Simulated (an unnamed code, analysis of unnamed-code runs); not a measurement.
# The self-interstitial Al_i (4-fold void) in Al2ZnS4 (Fd-3m) at charge +1

Aim: the structure, spin and electronic states of Al_i (4-fold void) in Al2ZnS4 (Fd-3m) with charge +1. The model is a cell of 56 host atoms with 1 Al put in.

Program: the unnamed code. Level of theory: plane-wave PAW DFT, PBEsol; relaxation and single points of a defect supercell at fixed charge in a uniform background. Results are calculated unless marked as measured.

## Step 1: The starting structure

The cell holds 57 atoms: 17 Al, 8 Zn and 32 S. Its edges and angles: a = 9.974 Å, b = 9.974 Å, c = 9.974 Å, α = 90.0°, β = 90.0°, γ = 90.0°. It derives from Al2ZnS4 (space group Fd-3m). Nearest the centre at fractional (0.413, 0.125, 0.337): Al57 at 0.00 Å, S47 at 2.22 Å, S25 at 2.22 Å, Zn23 at 2.23 Å, Zn17 at 2.23 Å, S33 at 2.64 Å, S30 at 2.64 Å, Al11 at 2.99 Å. The cell carries charge +1.

Screening for the image-charge correction: ε∞ = 6.54, ε0 = 11.04, from a response run on this crystal (DFPT, PBEsol) at that run's own cell.

The cell's shortest repeat is 10.0 Å.

## Step 2: Geometry, PBEsol

Random displacements of about 0.05 Å break the site symmetry at the start, so that the relaxation can reach a distorted minimum if there is one. Forces are taken at the zone centre alone. The cell holds 1 electron fewer than the neutral one, with a uniform background that keeps it neutral on the whole.

Contents of qp1.relax_smeared/input.yaml:

```yaml
crystal:
  lattice:
    - [9.9740448, 0.0, 0.0]
    - [0.0, 9.9740448, 0.0]
    - [0.0, 0.0, 9.9740448]
  atoms:
    - { symbol: Al, position: [0.375, 0.375, 0.625] }
    - { symbol: Al, position: [0.375, 0.875, 0.125] }
    - { symbol: Al, position: [0.875, 0.375, 0.125] }
    - { symbol: Al, position: [0.875, 0.875, 0.625] }
    - { symbol: Al, position: [0.375, 0.125, 0.875] }
    - { symbol: Al, position: [0.375, 0.625, 0.375] }
    - { symbol: Al, position: [0.875, 0.125, 0.375] }
    - { symbol: Al, position: [0.875, 0.625, 0.875] }
    - { symbol: Al, position: [0.125, 0.125, 0.625] }
    - { symbol: Al, position: [0.125, 0.625, 0.125] }
    - { symbol: Al, position: [0.625, 0.125, 0.125] }
    - { symbol: Al, position: [0.625, 0.625, 0.625] }
    - { symbol: Al, position: [0.125, 0.375, 0.875] }
    - { symbol: Al, position: [0.125, 0.875, 0.375] }
    - { symbol: Al, position: [0.625, 0.375, 0.375] }
    - { symbol: Al, position: [0.625, 0.875, 0.875] }
    - { symbol: Zn, position: [0.25, 0.25, 0.25] }
    - { symbol: Zn, position: [0.25, 0.75, 0.75] }
    - { symbol: Zn, position: [0.75, 0.25, 0.75] }
    - { symbol: Zn, position: [0.75, 0.75, 0.25] }
    - { symbol: Zn, position: [0.0, 0.0, 0.0] }
    - { symbol: Zn, position: [0.0, 0.5, 0.5] }
    - { symbol: Zn, position: [0.5, 0.0, 0.5] }
    - { symbol: Zn, position: [0.5, 0.5, 0.0] }
    - { symbol: S, position: [0.38406687, 0.11593313, 0.11593313] }
    - { symbol: S, position: [0.38406687, 0.61593313, 0.61593313] }
    - { symbol: S, position: [0.88406687, 0.11593313, 0.61593313] }
    - { symbol: S, position: [0.88406687, 0.61593313, 0.11593313] }
    - { symbol: S, position: [0.36593313, 0.36593313, 0.86593313] }
    - { symbol: S, position: [0.36593313, 0.86593313, 0.36593313] }
    - { symbol: S, position: [0.86593313, 0.36593313, 0.36593313] }
    - { symbol: S, position: [0.86593313, 0.86593313, 0.86593313] }
    - { symbol: S, position: [0.38406687, 0.38406687, 0.38406687] }
    - { symbol: S, position: [0.38406687, 0.88406687, 0.88406687] }
    - { symbol: S, position: [0.88406687, 0.38406687, 0.88406687] }
    - { symbol: S, position: [0.88406687, 0.88406687, 0.38406687] }
    - { symbol: S, position: [0.36593313, 0.13406687, 0.63406687] }
    - { symbol: S, position: [0.36593313, 0.63406687, 0.13406687] }
    - { symbol: S, position: [0.86593313, 0.13406687, 0.13406687] }
    - { symbol: S, position: [0.86593313, 0.63406687, 0.63406687] }
    - { symbol: S, position: [0.13406687, 0.36593313, 0.63406687] }
    - { symbol: S, position: [0.13406687, 0.86593313, 0.13406687] }
    - { symbol: S, position: [0.63406687, 0.36593313, 0.13406687] }
    - { symbol: S, position: [0.63406687, 0.86593313, 0.63406687] }
    - { symbol: S, position: [0.13406687, 0.13406687, 0.86593313] }
    - { symbol: S, position: [0.13406687, 0.63406687, 0.36593313] }
    - { symbol: S, position: [0.63406687, 0.13406687, 0.36593313] }
    - { symbol: S, position: [0.63406687, 0.63406687, 0.86593313] }
    - { symbol: S, position: [0.11593313, 0.38406687, 0.11593313] }
    - { symbol: S, position: [0.11593313, 0.88406687, 0.61593313] }
    - { symbol: S, position: [0.61593313, 0.38406687, 0.61593313] }
    - { symbol: S, position: [0.61593313, 0.88406687, 0.11593313] }
    - { symbol: S, position: [0.11593313, 0.11593313, 0.38406687] }
    - { symbol: S, position: [0.11593313, 0.61593313, 0.88406687] }
    - { symbol: S, position: [0.61593313, 0.11593313, 0.88406687] }
    - { symbol: S, position: [0.61593313, 0.61593313, 0.38406687] }
    - { symbol: Al, position: [0.413281, 0.125, 0.336719] }
  host:
    repeats: [1, 1, 1]
    atoms:
      - { symbol: Al, position: [0.375, 0.375, 0.625] }
      - { symbol: Al, position: [0.375, 0.875, 0.125] }
      # ... 54 more atoms of the perfect host
total_charge: 1
basis:
  ecutwfc: 420
  xc_grid: 2
hamiltonian:
  xc: pbesol
kpoints:
  mp_grid: { grid: [1, 1, 1] }
scf:
  occupations: { method: fermi_dirac, width: 0.01 }
  max_iter: 60
output:
  forces: true
  charged_corrections:
    epsilon: 6.54
    static_epsilon: 11.04
    defect_position: [0.413281, 0.125, 0.336719]
relax:
  f_tol: 0.01
  max_steps: 80
  random_displacement: { amplitude: 0.05, seed: 639 }
checkpoint:
  write: "../qp1.relax_smeared.run"
  compress: false
  write_wavefunctions: true
  write_every: 100000
```

Run with:

```bash
dft run input.yaml --threads 4 --pin off --max-ram 7536MiB --backend cpu --events-out ev --progress --plain --runs-dir out
```

Numbers of over 12 decimals in the logs are rounded to 6 here.

The log of the run:

```text
[... repeated set-up lines and file paths are left out, and long positions are rounded to six places ...]
Engine: dft, aarch64-unknown-linux-gnu
Pseudopotentials: kind: paw
Pseudopotential: Al, paw, valence charge 3, recommended cutoff 420 eV (normal), Al.paw
Pseudopotential: Zn, paw, valence charge 12, recommended cutoff 420 eV (normal), Zn.paw
Pseudopotential: S, paw, valence charge 6, recommended cutoff 420 eV (normal), S.paw
Functional definition: PBEsol
  exchange = pbesol_x
  correlation = pbesol_c
Crystal: 57 atoms, lattice volume = 992.234 Å³
Basis set: ecut = 420 eV, 19381 PW (Γ), exchange–correlation on 144×144×144 points (8 copies of the dense FFT grid, shifted against one another)
Bands: 226, of which v1, the nominal top of the filled ones, is band 169 counted from 1 (168 counted from 0)
Symmetry: 1 space group operations
k-points: 1
Non-local potential: Al, projectors of the file, l = 0: 2, l = 1: 2, l = 2: 1
Non-local potential: Zn, projectors of the file, l = 0: 2, l = 1: 2, l = 2: 3, l = 3: 1
Non-local potential: S, projectors of the file, l = 0: 2, l = 1: 2, l = 2: 2
PAW form: soft (Blöchl's): semilocal exchange-correlation on the pseudo side does not see the compensation charge
PAW frozen core: Al, regenerated for the run's functional, and the local potential with it (the file was generated under x = pbe(κ = 0.804, μ = 0.219515), c = pbe(β = 0.066725))
PAW frozen core: Zn, regenerated for the run's functional, and the local potential with it (the file was generated under x = pbe(κ = 0.804, μ = 0.219515), c = pbe(β = 0.066725))
PAW frozen core: S, regenerated for the run's functional, and the local potential with it (the file was generated under x = pbe(κ = 0.804, μ = 0.219515), c = pbe(β = 0.066725))
PAW one-centre angular grid: Al, 110 points (default); XC on 64 Gauss nodes
PAW one-centre angular grid: Zn, 590 points (default); XC on 64 Gauss nodes
PAW one-centre angular grid: S, 110 points (default); XC on 64 Gauss nodes
Initial density: superposition of atomic densities (neutral atoms scaled as one to the charged cell's electrons: chi_scale 0, normalization atom), corrected by the library's trained network
Initial wavefunctions: pseudopotential atomic-orbital guess
Functional: x = pbesol(κ = 0.804, μ = 0.123457), c = pbesol(β = 0.046)
SCF iter   1: F=—  HF=-63542.449614 eV  |F-HF|=—  |Δ(HF+E_count)|=         —  Δρ=6.97e-3  dr2=7.02e-1  ethr=1.77e-3  ⟨swp⟩=8.0  Hψ=1164  notcnv=0  defer=26
preconditioner: auto → Resta (q_TF=auto, 2.280 Å⁻¹)  ε∞=5.1  [insulator: Δε(μ)=0.927 eV  Ē_g=10.652 eV  σ=0.010 eV  W_gap=1.00  n_scr=202 (ndim 8)  ℏωp=21.7 eV  f_vac=0.000  D(μ)=0.00/eV (n_scr^D=0)  ε∞_Penn≈5.1]
SCF iter   2: F=—  HF=-63542.286810 eV  |F-HF|=—  |Δ(HF+E_count)|=   1.63e-1  Δρ=1.84e-3  dr2=6.14e-2  ethr=2.08e-4  ⟨swp⟩=3.0  Hψ=405  notcnv=0  defer=53
SCF iter   3: F=—  HF=-63542.263495 eV  |F-HF|=—  |Δ(HF+E_count)|=   2.33e-2  Δρ=1.42e-3  dr2=2.92e-2  ethr=1.82e-5  ⟨swp⟩=2.0  Hψ=314  notcnv=0  defer=53
SCF iter   4: F=—  HF=-63542.259013 eV  |F-HF|=—  |Δ(HF+E_count)|=   4.48e-3  Δρ=5.50e-4  dr2=2.80e-3  ethr=8.65e-6  ⟨swp⟩=3.0  Hψ=318  notcnv=0  defer=53
SCF iter   5: F=—  HF=-63542.259928 eV  |F-HF|=—  |Δ(HF+E_count)|=   9.14e-4  Δρ=1.74e-4  dr2=4.34e-4  ethr=8.29e-7  ⟨swp⟩=2.0  Hψ=397  notcnv=0  defer=53
SCF iter   6: F=—  HF=-63542.261207 eV  |F-HF|=—  |Δ(HF+E_count)|=   1.28e-3  Δρ=1.44e-4  dr2=1.31e-4  ethr=1.28e-7  ⟨swp⟩=2.0  Hψ=314  notcnv=0  defer=53
SCF iter   7: F=—  HF=-63542.261157 eV  |F-HF|=—  |Δ(HF+E_count)|=   5.07e-5  Δρ=3.87e-5  dr2=1.72e-5  ethr=3.88e-8  ⟨swp⟩=2.0  Hψ=310  notcnv=0  defer=53
SCF iter   8: F=—  HF=-63542.261170 eV  |F-HF|=—  |Δ(HF+E_count)|=   1.31e-5  Δρ=1.62e-5  dr2=4.01e-6  ethr=5.08e-9  ⟨swp⟩=2.0  Hψ=310  notcnv=0  defer=53
SCF iter   9: F=-63542.261171 eV  HF=-63542.261172 eV  |F-HF|=2.56e-7  |Δ(HF+E_count)|=   1.88e-6  Δρ=5.87e-6  dr2=2.94e-7  ethr=7.40e-10  ⟨swp⟩=4.0  Hψ=705  notcnv=0
SCF 1 converged in 9 iterations: F = -63542.261171 eV  dr2 = 2.94e-7
  greatest PAW one-centre occupation: 0.984 electrons in one spin orbital (limit 2), on the Zn atom at site 22 (counted from 0), in its partial waves of l = 2
relax step   1: F+E_penalty+E_count = -63542.26117148 eV  Δ(F+E_penalty+E_count) = +0.000e0 eV  max|allowed force component| = 3.353e0 eV/Å  Δτ_max = 0.0000 Å  (9 SCF iters, dr2 threshold 2.50e-6 eV, accepted)
[... the SCF cycles and remarks between the steps are left out from here to the last step ...]
relax step   2: F+E_penalty+E_count = -63543.81027584 eV  Δ(F+E_penalty+E_count) = -1.549e0 eV  max|allowed force component| = 1.806e0 eV/Å  Δτ_max = 0.1440 Å  (6 SCF iters, dr2 threshold 1.00e-4 eV, accepted)
relax step   3: F+E_penalty+E_count = -63544.48515599 eV  Δ(F+E_penalty+E_count) = -6.749e-1 eV  max|allowed force component| = 5.661e-1 eV/Å  Δτ_max = 0.2000 Å  (6 SCF iters, dr2 threshold 1.00e-4 eV, accepted)
relax step   4: F+E_penalty+E_count = -63544.60947035 eV  Δ(F+E_penalty+E_count) = -1.243e-1 eV  max|allowed force component| = 7.206e-2 eV/Å  Δτ_max = 0.2000 Å  (6 SCF iters, dr2 threshold 3.15e-5 eV, accepted)
relax step   5: F+E_penalty+E_count = -63544.60779184 eV  Δ(F+E_penalty+E_count) = +1.679e-3 eV  max|allowed force component| = 1.138e-1 eV/Å  Δτ_max = 0.0415 Å  (7 SCF iters, dr2 threshold 3.25e-7 eV, rejected (line search))
relax step   6: F+E_penalty+E_count = -63544.61525295 eV  Δ(F+E_penalty+E_count) = -5.783e-3 eV  max|allowed force component| = 1.958e-2 eV/Å  Δτ_max = 0.0202 Å  (7 SCF iters, accepted)
SCF iter   1: F=—  HF=-63544.616125 eV  |F-HF|=—  |Δ(HF+E_count)|=         —  Δρ=6.01e-4  dr2=2.14e-3  ethr=7.86e-6  ⟨swp⟩=5.0  Hψ=631  notcnv=0  defer=53
SCF iter   2: F=—  HF=-63544.615474 eV  |F-HF|=—  |Δ(HF+E_count)|=   6.50e-4  Δρ=2.83e-4  dr2=4.19e-4  ethr=6.32e-7  ⟨swp⟩=2.0  Hψ=397  notcnv=0  defer=53
SCF iter   3: F=—  HF=-63544.615333 eV  |F-HF|=—  |Δ(HF+E_count)|=   1.41e-4  Δρ=4.47e-5  dr2=1.27e-5  ethr=1.24e-7  ⟨swp⟩=2.0  Hψ=310  notcnv=0  defer=53
SCF iter   4: F=—  HF=-63544.616157 eV  |F-HF|=—  |Δ(HF+E_count)|=   8.24e-4  Δρ=3.81e-5  dr2=8.74e-6  ethr=3.75e-9  ⟨swp⟩=2.0  Hψ=342  notcnv=0  defer=53
SCF iter   5: F=—  HF=-63544.616152 eV  |F-HF|=—  |Δ(HF+E_count)|=   4.49e-6  Δρ=4.84e-6  dr2=2.12e-7  ethr=2.59e-9  ⟨swp⟩=2.0  Hψ=310  notcnv=0  defer=53
SCF iter   6: F=-63544.616152 eV  HF=-63544.616152 eV  |F-HF|=6.62e-9  |Δ(HF+E_count)|=   7.44e-9  Δρ=1.14e-6  dr2=1.38e-8  ethr=2.96e-11  ⟨swp⟩=4.0  Hψ=705  notcnv=0
SCF 7 converged in 6 iterations: F = -63544.616152 eV  dr2 = 1.38e-8
relax step   7: F+E_penalty+E_count = -63544.61615213 eV  Δ(F+E_penalty+E_count) = -8.992e-4 eV  max|allowed force component| = 2.257e-3 eV/Å  Δτ_max = 0.0213 Å  (6 SCF iters, accepted)
NSCF: frozen V_eff on 1 k-points
the band table was solved once a step of the walk had ended and its energy, with any forces and stress, was formed, with the checks that follow a solve (1057 applications of the Hamiltonian). They found nothing against the state; [...]
SCF converged after 6 iterations
Free energy (F): -63544.616152 eV
Harris-Foulkes:  -63544.616152 eV  (|F-HF|=6.62e-9)
Internal energy: -63544.616152 eV  (E = F + TS)
E sigma→0 (E₀):  -63544.616152 eV
Fermi energy:    8.295633 eV
--- Per-component energies (eV) ---
  E_band       = 368.474401
  E_kinetic    = 4933.321585
  E_local      = -20214.657510  (includes V_loc(G=0)·N_el)
  E_nonlocal   = 5994.106976
  E_hartree    = 8396.825682
  E_xc         = -4859.683458
  E_vxc        = -3751.116763  (∫ρ·V_xc dr)
  E_paw        = -40748.990473  (= ΣΔE_a)
  E_vpaw       = -3386.830661  (= ΣTr[D̂ρ^β])
  E_aug_tail   = -0.002848  (compensation charges beyond the density's cutoff)
  E_ewald      = -17054.222686
  E_core_change = 8.686581  (= ΣΔE_core)
  E_smearing   = -0.000000  (= −TS)
  E_closure    = 0.000000  (closes the sum)
  E_deformation_potential = 13.633699  (in the stress; not in F)
  Σ components = -63544.616152   (vs F -63544.616152, Δ=0.00e0)
--- Forces (eV/Å), atoms counted from 1 ---
  atom   1  Al     0.00058683    -0.00039071     0.00039787
  atom   2  Al    -0.00051745     0.00018035     0.00070569
  [... 8 atoms left out ...]
  atom  11  Al     0.00060851    -0.00018114    -0.00031141
  [... 5 atoms left out ...]
  atom  17  Zn     0.00188151    -0.00103100    -0.00036891
  [... 5 atoms left out ...]
  atom  23  Zn     0.00094591     0.00064468    -0.00156905
  [... 1 atom left out ...]
  atom  25  S     -0.00036814     0.00064068    -0.00085826
  [... 4 atoms left out ...]
  atom  30  S      0.00031655     0.00080214    -0.00004181
  [... 2 atoms left out ...]
  atom  33  S      0.00020379     0.00025764    -0.00065167
  [... 3 atoms left out ...]
  atom  37  S      0.00103021    -0.00044794    -0.00032218
  [... 9 atoms left out ...]
  atom  47  S     -0.00137799    -0.00089558     0.00024433
  [... 5 atoms left out ...]
  atom  53  S      0.00002029     0.00080194    -0.00058807
  [... 3 atoms left out ...]
  atom  57  Al    -0.00084498     0.00011987     0.00159664
  max |Σ_I F_I| component: 9.52e-6 eV/Å
--- Charged-cell corrections in eV (Makov–Payne, q = +1.000 e, ε = 11.040) ---
  F (periodic)     = -63544.616152  (uncorrected; the corrections below are reported, never added to it)
  E_corr1          = +0.185518  (monopole, q²α_M/2εL)
  F Makov-Payne    = -63544.430634  (F + E_corr1; no measured alignment; for a localised charge, not one spread in a band: unchecked)
  no potential alignment in this run, which stands beside a crystal: run the host's input off dft write-host-input, and read the two finished runs by dft place-levels (neither reads a slab, a wire or a sheet, whose cell leaves a vacuum)
--- Band table (eV) ---
  k-point 0: bands = ["-7.5845", "-6.8407", "-6.8077", "-6.7423", [... 218 left out ...] "13.6046", "13.6047", "13.6983", "13.6984"]
--- Relaxed structure (7 steps of the walk, 6 accepted, 0 SCFs on fresh bases) ---
  F+E_penalty+E_count = -63544.61615213 eV   max|allowed force component| = 2.257e-3 eV/Å
  atoms:
    - { symbol: Al, position: [0.376055, 0.378540, 0.627800] }
    - { symbol: Al, position: [0.376077, 0.871095, 0.120369] }
    [... 8 atoms left out ...]
    - { symbol: Al, position: [0.629790, 0.124801, 0.120413] }
    [... 5 atoms left out ...]
    - { symbol: Zn, position: [0.229199, 0.271548, 0.227551] }
    [... 5 atoms left out ...]
    - { symbol: Zn, position: [0.522604, -0.021886, 0.520971] }
    [... 1 atom left out ...]
    - { symbol: S, position: [0.381048, 0.119828, 0.121572] }
    [... 4 atoms left out ...]
    - { symbol: S, position: [0.371086, 0.872197, 0.369111] }
    [... 2 atoms left out ...]
    - { symbol: S, position: [0.381086, 0.377345, 0.379124] }
    [... 3 atoms left out ...]
    - { symbol: S, position: [0.371025, 0.129846, 0.626702] }
    [... 9 atoms left out ...]
    - { symbol: S, position: [0.628687, 0.129768, 0.369152] }
    [... 5 atoms left out ...]
    - { symbol: S, position: [0.123534, 0.119747, 0.379150] }
    [... 3 atoms left out ...]
    - { symbol: Al, position: [0.376246, 0.124793, 0.373889] }
```

It took 29 s on 4 threads of Arm Neoverse V2, shared host; peak memory 1.1 GiB.

The steps of the relaxation:

| step | energy less that of the first step (eV) | largest force component (eV/Å) |
| --- | --- | --- |
| 1 | 0.0000 | 3.3530 |
| 2 | -1.5491 | 1.8059 |
| 3 | -2.2240 | 0.5661 |
| 4 | -2.3483 | 0.0721 |
| 5 | -2.3466 | 0.1138 |
| 6 | -2.3541 | 0.0196 |
| 7 | -2.3550 | 0.0023 |

Relaxation step 5 was tried and not accepted.

The atoms that moved most (Å, from the sites as typed, ahead of the random displacement, the mean shift of all atoms taken out):

| atom | dx | dy | dz | length |
| --- | --- | --- | --- | --- |
| Al57 | -0.373 | 0.000 | 0.373 | 0.528 |
| Zn17 | -0.212 | 0.217 | -0.222 | 0.375 |
| Zn23 | 0.221 | -0.216 | 0.211 | 0.375 |
| S49 | -0.119 | 0.125 | -0.132 | 0.217 |
| S44 | 0.132 | -0.125 | 0.119 | 0.217 |
| Al13 | -0.023 | 0.030 | -0.088 | 0.096 |
| Al4 | 0.088 | -0.030 | 0.023 | 0.096 |
| S53 | 0.072 | 0.040 | -0.047 | 0.095 |

The largest force component ends at 0.0023 eV/Å, within the tolerance of 0.01 eV/Å. The energy fell by 2.35 eV, counted from the randomly displaced start.

Neighbours of Al57 at the end:

| atom | distance (Å) |
| --- | --- |
| S25 | 2.518 |
| S47 | 2.519 |
| S33 | 2.520 |
| S30 | 2.520 |
| S53 | 2.522 |
| S37 | 2.523 |
| Zn23 | 2.534 |
| Zn17 | 2.535 |

[end of part 1 of 2]

[Logs are printed without paths, hosts, clocks, repeated set-up lines and the standing remarks that a program may print on its own settings, such as how far it seeks lower states.]

[Hosts, paths, dates, database ids (printed as entryN), source tags and the programs' standing remarks are cut or masked in the printed files.]

[A defect's name tells the site on which it was built; relaxed atoms can leave that site.]

[For some hosts the program warned that the k-mesh of the response run may be too coarse for force constants and the static dielectric constant; such warnings are not shown here.]
